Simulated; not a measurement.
# TiRh (Pm-3m): from the cell to its phonons

How does TiRh (Pm-3m) vibrate, and is this structure a minimum?

Method: DFT PBEsol, scalar-relativistic, plane waves, PAW; PAW set soft_1.

Report form: the programs' logs are mostly left out.

## Step 1: Starting point

The structure is cubic, space group Pm-3m (No. 221). The conventional cell has a = 3.115 Å, b = 3.115 Å, c = 3.115 Å, α = 90.00°, β = 90.00°, γ = 90.00°. Nearest to Ti lie 8 Rh at 2.70 Å. Nearest to Rh lie 8 Ti at 2.70 Å. Farther neighbours are not listed.

## Step 2: Relaxation

Harmonic phonons are second derivatives at a point where the forces vanish, and they are wanted at zero stress, so atoms and cell are relaxed first.

Contents of input.yaml:

```yaml
crystal:
  lattice:
    - [3.115202, 0.0, 0.0]
    - [0.0, 3.115202, 0.0]
    - [0.0, 0.0, 3.115202]
  atoms:
    - { symbol: Ti, position: [0.5, 0.5, 0.5] }
    - { symbol: Rh, position: [0.0, 0.0, 0.0] }
kpoints:
  mp_grid: { grid: [14, 14, 14] }
hamiltonian:
  xc: pbesol
  pseudopotentials: { kind: paw, paw: { folder: soft_1 }, xc_functional: pbe }
scf:
  occupations: { method: gaussian, width: 0.1 }
output:
  forces: true
  stress: true
  eigenvalues: true
  write_density: true
  write_potential: true
  elf: true
  volumetric_format: npy
relax:
  adjacent_minimum: "off"
  f_tol: 0.005
  max_steps: 80
  cell: { stress_tol: 0.05 }
```

Launch:

```
dft run input.yaml --threads 4 --pin off --max-ram 10240MiB --backend cpu --events-out ev --progress --plain --runs-dir out
```

The job ended after 3.7 s (4 threads of Intel Xeon 6975P-C (Granite Rapids), shared host; peak memory 0.47 GiB; 12 s of CPU time).

Step by step:

```tsv
step	energy less that of the first step (eV)	largest force component (eV/Å)	pressure (GPa)	volume (Å³)
1	0.0000	0.0000	-8.12	30.23
2	-0.0039	0.0000	8.99	27.82
3	-0.0339	0.0000	-0.60	29.04
4	-0.0341	0.0000	-0.01	28.96
5*	-0.0335	0.0000	0.01	28.96
```

Relaxation steps marked * repeat the geometry before them on a plane-wave basis chosen anew for their cell, so energy and pressure can jump there.

Forces are held to the 48 operations that the run works with; a distortion that breaks them can't arise in this run.

```tsv
conventional cell, symmetrised	before	after	change
a (Å)	3.115	3.071	-1.4 %
b (Å)	3.115	3.071	-1.4 %
c (Å)	3.115	3.071	-1.4 %
volume (Å³/atom)	15.12	14.48	-4.2 %
```

Final coordinates:

```xyz
2
Lattice="3.0708 0.0000 0.0000 0.0000 3.0708 0.0000 0.0000 0.0000 3.0708" Properties=species:S:1:pos:R:3 pbc="T T T"
Ti    1.5354    1.5354    1.5354
Rh    0.0000    0.0000    0.0000
```

Numbers from this step:

- pressure: 0.009177 GPa
- volume per atom: 14.48 Å³
- gap on the k-mesh: 0 eV

Valence density in the ac plane at fractional y = 0.500, with atoms of Ti within 0.2 Å of it. It is the smooth field of the valence electrons, not physical close to the nuclei.

Ten even steps from '0' (0 e/Å³) to '9' (12 e/Å³):
```
0000000000000000
0000000000000000
0000000000000000
0000000000000000
0000001222100000
0000013565310000
0000025898520000
0000026999620000
0000025898520000
0000013565310000
0000001222100000
0000000000000000
0000000000000000
0000000000000000
0000000000000000
0000000000000000
```
Columns run along a (3.1 Å), rows up along c (3.1 Å). Atoms in or near the plane, at fractional coordinates: Ti at (0.50, 0.50).

Electrostatic potential energy in the ac plane at fractional y = 0.500, with atoms of Ti within 0.2 Å of it. With pseudopotentials it is smooth inside the atoms' cores, unlike the true potential.

Values in eV, 16 rows by 16 columns:
```
 21  21  21  20  20  19  19  18  18  18  19  19  20  20  21  21
 21  21  20  20  19  17  16  15  15  15  16  17  19  20  20  21
 21  20  20  18  17  14  10   7   5   7  10  14  17  18  20  20
 20  20  19  17  13   5  -3  -8 -10  -8  -3   5  13  17  19  20
 20  19  17  14   5  -6 -15 -19 -20 -19 -15  -6   5  14  17  19
 19  19  16  10  -3 -15 -21 -24 -24 -24 -21 -15  -3  10  16  19
 19  18  15   7  -8 -19 -24 -24 -24 -24 -24 -19  -8   7  15  18
 19  18  15   5 -10 -20 -24 -24 -24 -24 -24 -20 -10   5  15  18
 19  18  15   7  -8 -19 -24 -24 -24 -24 -24 -19  -8   7  15  18
 19  19  16  10  -3 -15 -21 -24 -24 -24 -21 -15  -3  10  16  19
 20  19  17  14   5  -6 -15 -19 -20 -19 -15  -6   5  14  17  19
 20  20  19  17  13   5  -3  -8 -10  -8  -3   5  13  17  19  20
 21  20  20  18  17  14  10   7   5   7  10  14  17  18  20  20
 21  21  20  20  19  17  16  15  15  15  16  17  19  20  20  21
 21  21  21  20  20  19  19  18  18  18  19  19  20  20  21  21
 21  21  21  21  20  20  19  19  19  19  19  20  20  21  21  21
```
Columns run along a (3.1 Å; values clipped at the 3rd and 97th percentile), rows up along c (3.1 Å). Atoms in or near the plane, at fractional coordinates: Ti at (0.50, 0.50).

ELF in the ac plane at fractional y = 0.500, with atoms of Ti within 0.2 Å of it. It is the smooth field of the valence electrons, not physical close to the nuclei.

Ten even steps from '0' (0.09) to '9' (0.74):
```
3344432111234443
4443310000013344
4432100000001234
4431002454200134
4310047999740013
3200279999972002
2100499989994001
2100599868995001
2100499989994001
3200279999972002
4310047999740013
4431002454200134
4432100000001234
4443310000013344
3344432111234443
3344443222344443
```
Columns run along a (3.1 Å), rows up along c (3.1 Å). Atoms in or near the plane, at fractional coordinates: Ti at (0.50, 0.50).

In this step the volume went from 15.12 to 14.48 Å³/atom.

## Step 3: Relaxing to small forces for the phonons

Phonons need a cell at rest on their own settings, so the relaxation is repeated with tight tolerances on forces and stress, using the mesh and the filling of the phonon run that follows.

Contents of input.yaml:

```yaml
crystal:
  lattice:
    - [3.070763122, 0.0, 0.0]
    - [0.0, 3.070763122, 0.0]
    - [0.0, 0.0, 3.070763122]
  atoms:
    - { symbol: Ti, position: [0.5, 0.5, 0.5] }
    - { symbol: Rh, position: [0.0, 0.0, 0.0] }
kpoints:
  mp_grid: { grid: [16, 16, 16] }
hamiltonian:
  xc: pbesol
  pseudopotentials: { kind: paw, paw: { folder: soft_1 }, xc_functional: pbe }
scf:
  occupations: { method: methfessel_paxton, width: 0.2 }
output:
  forces: true
  stress: true
  eigenvalues: true
relax:
  adjacent_minimum: "off"
  f_tol: 0.001
  max_steps: 60
  cell: { stress_tol: 0.01 }
```

It took 3.5 s on 4 threads; peak memory 0.47 GiB; 11 s of CPU time.

Little changed from the start: no atom moved by 0.005 Å and no cell edge by 0.1 %.

Numbers from this step:

```
pressure : 5.53e-5 GPa
```

The forces vanish by symmetry and the pressure is 0.000 GPa, within the tolerances set. The cell now holds 14.48 Å³/atom.

## Step 4: Linear response at the zone centre

The zone centre comes first: it holds the modes that light can see, as far as symmetry allows. No field response is asked, since the mesh shows no gap.

input.yaml, the sections that differ from step 3:

```yaml
crystal:
  lattice:
    - [3.070674756, 0.0, 0.0]
    - [0.0, 3.070674756, 0.0]
    - [0.0, 0.0, 3.070674756]
  atoms:
    - { symbol: Ti, position: [0.5, 0.5, 0.5] }
    - { symbol: Rh, position: [0.0, 0.0, 0.0] }
output:
  eigenvalues: true
phonons:
  method: dfpt
# kpoints, hamiltonian, scf: as in step 3
# relax: removed
```

Wall time 10 s (4 threads); peak memory 1 GiB.

This step gave:

- sum-rule residual before enforcement: 5.77e-5 eV/Å²
- point group: m-3m
- highest optical mode at the zone centre (no LO-TO term): 193.4 cm⁻¹
- lowest optical zone-centre mode: 193.4 cm⁻¹

Patterns of degenerate modes are one choice out of their space. The modes at Γ (shares of kinetic energy by element, %):

```tsv
mode	frequency (cm⁻¹)	symmetry	Ti %	Rh %
1	0.0	acoustic	32	68
2	0.0	acoustic	32	68
3	0.0	acoustic	32	68
4	193.4	T1u	68	32
5	193.4	T1u	68	32
6	193.4	T1u	68	32
```

Displacements in mode 6 (193.4 cm⁻¹), the largest set to 1:
```
Ti1  0.00  0.00  1.00
Rh2  0.00  0.00 -0.47
```

Before it was imposed, the acoustic sum rule was missed by 5.8e-5 eV/Å². Small misses are needed for a sound result but don't prove that mesh and cutoff are converged. The lowest optical mode is real, 193 cm⁻¹.

## Step 5: The dispersion

Stability and thermal properties need the whole zone. Linear response on a 4×4×4 q mesh gives force constants as far as a supercell of that size would.

Changes to input.yaml since step 4:

```diff
@@ -19 +19,8 @@
   method: dfpt
+  qmesh: [4, 4, 4]
+  temperatures: { t_max: 1000, t_step: 50 }
+  qpath:
+    path:
+      - [[0.0, 0.0, 0.0], [0.0, 0.5, 0.0], [0.5, 0.5, 0.0], [0.0, 0.0, 0.0], [0.5, 0.5, 0.5], [0.0, 0.5, 0.0]]
+      - [[0.5, 0.5, 0.5], [0.5, 0.5, 0.0]]
+    npoints: 10
```

Wall time 5.2 min (4 threads); peak memory 3.4 GiB.

This step gave:

```
sum-rule residual before enforcement                    : 5.64e-5 eV/Å²
lowest frequency on the path                            : -98.34 cm⁻¹
highest frequency on the path or at a solved wavevector : 266.7 cm⁻¹
lowest mode on the q mesh (acoustic modes at Γ apart)   : -98.34 cm⁻¹
```

Frequencies (cm⁻¹) solved at each irreducible wavevector; negative means imaginary. Frequencies by wavevector, by row:

```tsv
q in reciprocal lattice units	star	mode 1	mode 2	mode 3	mode 4	mode 5	mode 6
0 0 0	1	0	0	0	193.4	193.4	193.4
0 0 0.25	6	64.5	64.5	98.2	183.6	183.6	198.4
0 0 -0.5	3	63	63	129.4	170.7	170.7	258.8
0 0.25 0.25	12	-6.5	71.8	79	175.8	206.8	219.6
0 0.25 -0.5	12	-44	67.2	69	172.9	219.7	266.4
0 -0.5 -0.5	3	35.7	35.7	63.3	172.8	251.9	251.9
0.25 0.25 0.25	8	-98.3	18.9	18.9	206.2	207.2	207.2
0.25 0.25 -0.5	12	-47.5	77.6	80.2	199.6	207.2	257.4
0.25 -0.5 -0.5	6	51.9	81.2	81.2	198.3	245.1	245.1
-0.5 -0.5 -0.5	1	87	87	87	232.6	232.6	232.6
```

Interpolated from a 4×4×4 q mesh. Phonon branches along the path, in cm⁻¹:

```tsv
point	branch 1	branch 2	branch 3	branch 4	branch 5	branch 6
Γ	0	0	0	193	193	193
halfway	64	64	98	184	184	198
X	63	63	129	171	171	259
halfway	-44	67	69	173	220	266
M	36	36	63	173	252	252
halfway	-6	72	79	176	207	220
Γ	0	0	0	193	193	193
halfway	-98	19	19	206	207	207
R	87	87	87	233	233	233
halfway	-48	78	80	200	207	257
X	63	63	129	171	171	259
jump to R	87	87	87	233	233	233
halfway	52	81	81	198	245	245
M	36	36	63	173	252	252
```

Tetrahedra on a 20×20×20 mesh, mean over bins of 5 cm-1. Interpolated from a 4×4×4 q mesh. Phonon density of states against wavenumber; read off at these points:

wavenumber (cm⁻¹), phonon density of states (1/cm⁻¹/cell) and a bar:
```
      -98     0.0002 
      -82     0.0024 #
      -72     0.0035 #
      -58     0.0056 ##
      -48     0.0095 ####
      -42     0.0120 #####
      -32     0.0088 ####
      -22     0.0064 ###
       -8     0.0070 ###
        2     0.0077 ###
       18     0.0090 ####
       28     0.0115 #####
       42     0.0215 #########
       52     0.0255 ###########
       68     0.0696 ##############################
       78     0.0349 ###############
       92     0.0088 ####
      102     0.0043 ##
      118     0.0012 #
      128     0.0001 
      142     0.0000 
      152     0.0000 
      168     0.0008 
      178     0.0590 #########################
      192     0.0373 ################
      202     0.0285 ############
      218     0.0252 ###########
      228     0.0258 ###########
      242     0.0305 #############
      248     0.0312 #############
      252     0.0295 #############
      268     0.0023 #
```

The partial phonon density of states has structure finer than the step of the table below, so its rows give means over 10 cm⁻¹, whole bins alone (the curve runs from -109 to 284 cm⁻¹). Peaks (cm⁻¹: height): Rh -40.0: 0.0116, 68.8: 0.0597; Ti 175.1: 0.0517, 244.3: 0.0313.

Phonopy on the run's constants, 19x19x19 mesh, Gaussian sigma 2.8 cm-1. Interpolated from a 4×4×4 q mesh. Table of partial phonon density of states by wavenumber; means over each step; values in 1/cm⁻¹/cell:

```tsv
wavenumber (cm⁻¹)	Rh	Ti
-100	3.2e-4	8.0e-5
-90	0.00154	3.7e-4
-80	0.00218	4.5e-4
-70	0.00352	6.4e-4
-60	0.00459	6.3e-4
-50	0.00831	8.5e-4
-40	0.0109	0.00107
-30	0.00748	7.9e-4
-20	0.00668	0.00103
-10	0.00605	0.00113
0	0.00205	4.4e-4
10	0.00432	9.1e-4
20	0.00923	0.00192
30	0.0124	0.00238
40	0.0161	0.00285
50	0.0213	0.00386
60	0.0336	0.00458
70	0.0540	0.00543
80	0.0311	0.00339
90	0.0182	0.00150
100	0.00753	5.9e-4
110	0.00218	2.6e-4
120	0.00103	1.1e-4
130	1.8e-4	5.2e-6
140	2.7e-6	0
150	0	0
160	3.3e-6	2.0e-4
170	8.6e-4	0.0220
180	0.00451	0.0437
190	0.00620	0.0307
200	0.00572	0.0252
210	0.00446	0.0222
220	0.00337	0.0210
230	0.00306	0.0253
240	0.00276	0.0267
250	0.00273	0.0259
260	0.00138	0.0183
270	2.1e-4	0.00356
```

Second derivatives of the energy by pair, one row for each kind of neighbour of each atom listed. Each entry sums the pair over the periodic images of the supercell that the q mesh stands for, and in a polar crystal it holds the long-range dipole part too. Force constants by pair, by row:

```tsv
atom	neighbour	distance (Å)	third of the trace (eV/Å²)	along the pair's line (eV/Å²)
Ti1	itself	0	7.185	–
Ti1	Rh	2.659	-0.4	-2.054
Ti1	Ti	3.071	-0.4143	-1.407
Ti1	Ti	4.343	-0.0675	-0.0489
Ti1	Rh	5.092	-0.0482	-0.2243
Ti1	Ti	5.319	-0.0395	-0.1157
Ti1	Ti	6.141	0.2326	0.6228
Ti1	Rh	6.692	-0.0035	-0.0329
Ti1	Ti	6.866	0.0199	0.0492
Rh2	itself	0	3.043	–
Rh2	Ti	2.659	-0.4	-2.054
Rh2	Rh	3.071	0.1163	-0.5123
Rh2	Rh	4.343	0.0629	0.1617
Rh2	Ti	5.092	-0.0482	-0.2243
Rh2	Rh	5.319	0.0208	-0.0584
Rh2	Rh	6.141	0.1648	0.8495
Rh2	Ti	6.692	-0.0035	-0.0329
Rh2	Rh	6.866	-0.0077	0.0085
```

Symmetry leaves 10 wavevectors to solve. The lowest mode among them, the acoustic zeros apart, lies at q = (0.25, 0.25, 0.25) and is imaginary, 98.3i cm⁻¹, so the energy falls along it.

## Step 6: Isotope substitution

An isotope changes the mass and not the force constants, so no new electronic calculation is needed; the shifts show which modes move this element.

The same force constants with the mass of Ti changed from 47.867 to 49.945 u (phonopy, no LO-TO term). Both lists are sorted by frequency; levels can cross, so a row need not hold one and the same mode. Modes under 3 cm⁻¹ are left out. Isotope shifts, by row:

```tsv
q	rank	natural mass (cm⁻¹)	changed mass (cm⁻¹)
0 0 0	4	193.4	190.6
0 0 0	5	193.4	190.6
0 0 0	6	193.4	190.6
0 0 0.25	1	64.53	64.23
0 0 0.25	2	64.53	64.23
0 0 0.25	3	98.23	98.18
0 0 0.25	4	183.6	180.6
0 0 0.25	5	183.6	180.6
0 0 0.25	6	198.4	194.3
0 0 -0.5	1	62.97	62.97
0 0 -0.5	2	62.97	62.97
0 0 -0.5	3	129.4	129.4
0 0 -0.5	4	170.7	167.1
0 0 -0.5	5	170.7	167.1
0 0 -0.5	6	258.8	253.4
0 0.25 0.25	1	-6.54	-6.51
0 0.25 0.25	2	71.78	71.63
0 0.25 0.25	3	78.96	78.74
0 0.25 0.25	4	175.8	172.6
0 0.25 0.25	5	206.8	202.9
0 0.25 0.25	6	219.6	215.9
```

A mode of this element alone would shift by -2.10 %. The highest zone-centre frequency without the field goes from 193.4 to 190.6 cm⁻¹ (-1.4 %). The product of the frequency ratios over all optical modes at Γ is 0.958; the product rule, (m/m′)^(3k/2) (M′/M)^(3/2) with k = 1 such atoms and M the mass of the cell, gives 0.958.

## Step 7: Summary of results

* space group after relaxation (within 0.01 Å): Pm-3m
* volume per atom: 14.5 Å³
* electronic character: no gap on this mesh
* highest optical mode at the zone centre (no LO-TO term): 193 cm⁻¹
* lowest optical zone-centre mode: 193 cm⁻¹
* lowest mode on the q mesh (acoustic modes at Γ apart): -98.3 cm⁻¹
* highest frequency on the path or at a solved wavevector: 267 cm⁻¹
* imaginary modes on the 4×4×4 q mesh: yes

What this shows: Modes are clearly imaginary (beyond 10i cm⁻¹) at 3 of the 10 irreducible wavevectors, most at q = (0.25, 0.25, 0.25) (98.3i cm⁻¹), so this structure is not a minimum of the energy. The optical modes at Γ form one degenerate level at 193 cm⁻¹. The highest mode in this list at Γ, 193.4 cm⁻¹, has its largest share on Ti (68 % of the kinetic energy). With no gap, or one that is small against the smearing, the frequencies hang on the k mesh and the smearing, most of all near Kohn anomalies. The phonon runs are without spin polarisation, although the cell has an odd electron count. The PAW files were made for PBE and serve the other functionals too. These are harmonic frequencies at zero temperature: anharmonic shifts, linewidths and thermal expansion are left out.

[Logs are printed without paths, hosts, clocks, repeated set-up lines and the standing remarks that a program may print on its own settings, such as how far it seeks lower states.]

[Hosts, paths, dates, database ids (printed as entryN), source tags and the programs' standing remarks are cut or masked in the printed files.]
